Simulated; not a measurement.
System: GdCd2N2, space group P-3m1.

The structure is trigonal, space group P-3m1 (No. 164). Conventional cell: a = 3.491 Å, b = 3.491 Å, c = 7.376 Å, α = 90.00°, β = 90.00°, γ = 120.00°. Gd has 6 N at 2.41 Å nearest. Cd has 3 N at 2.35 Å nearest. Nearest to N lie 3 Cd at 2.35 Å and 3 Gd at 2.41 Å. Relaxed from a cell built as: invented: EuZn2Sb2 (P-3m1) with Cd for Zn, Gd for Eu, N for Sb. Farther neighbours and most contacts between anions are not listed.

```
Gd Cd N
1.0
     3.49059    0.00000    0.00000
    -1.74529    3.02294    0.00000
     0.00000    0.00000    7.37602
Gd Cd N
1 2 2
Direct
  0.00000 0.00000 0.00000
  0.66667 0.33333 0.34457
  0.33333 0.66667 0.65543
  0.66667 0.33333 0.82061
  0.33333 0.66667 0.17939
```

Computed with an electronic-structure code: PBEsol with U = 3.6 eV on Gd f; plane-wave spin-polarised DFT, collinear, default PAW files, self-consistent single point. Run with cutoff 420 eV, 10×10×4 k-mesh, Fermi-Dirac occupations, smearing width 0.02 eV, search for lower states off, initial order ferro +, supercell matrix ([1, 0, 0], [0, 1, 0], [0, 0, 1]), start orbitals atoms, starting moments 7 0 0 0 0 μB. The run is spin-polarised. Functional: PBEsol with U = 3.6 eV on Gd f. The program's own search for lower states was off in the run that this rests on. The 4f shell is half filled, so it carries no orbital moment to first order.

Q: Predict the site moment.

By Hund's rule a half-filled 4f shell holds seven parallel spins, so Gd carries about 7 μB. The site moments add up to 6.77 μB, near the cell's 6.96 μB; the rest lies between the atoms. Symmetry leaves 3 kinds of site among the 5 atoms, and equivalent atoms carry values of equal size. Of the site moment by atom, the largest in size is 6.86 μB, on Gd1.

Site moment by atom:

```
atom  site moment (μB)
 Gd1              6.86
 Cd2              0.00
 Cd3              0.00
  N4             -0.04
  N5             -0.04
```

Measured cost: 11 s on 2 threads of Arm Neoverse V2, shared host (SCF, PBEsol+U, spin-polarised, GdCd2N2, 5 atoms, k-mesh 10×10×4, cutoff 420 eV).

[Logs and program files are shortened in this print: banners, set-up blocks, solver, clock and traceback lines can be left out without a mark of their own.]

[Logs are printed without paths, hosts, clocks, repeated set-up lines and the standing remarks that a program may print on its own settings, such as how far it seeks lower states.]

[Hosts, paths, dates, database ids (printed as entryN), source tags and the programs' standing remarks are cut or masked in the printed files.]

[Where a cell is said to come from a database of computed structures, the database is the Materials Project.]
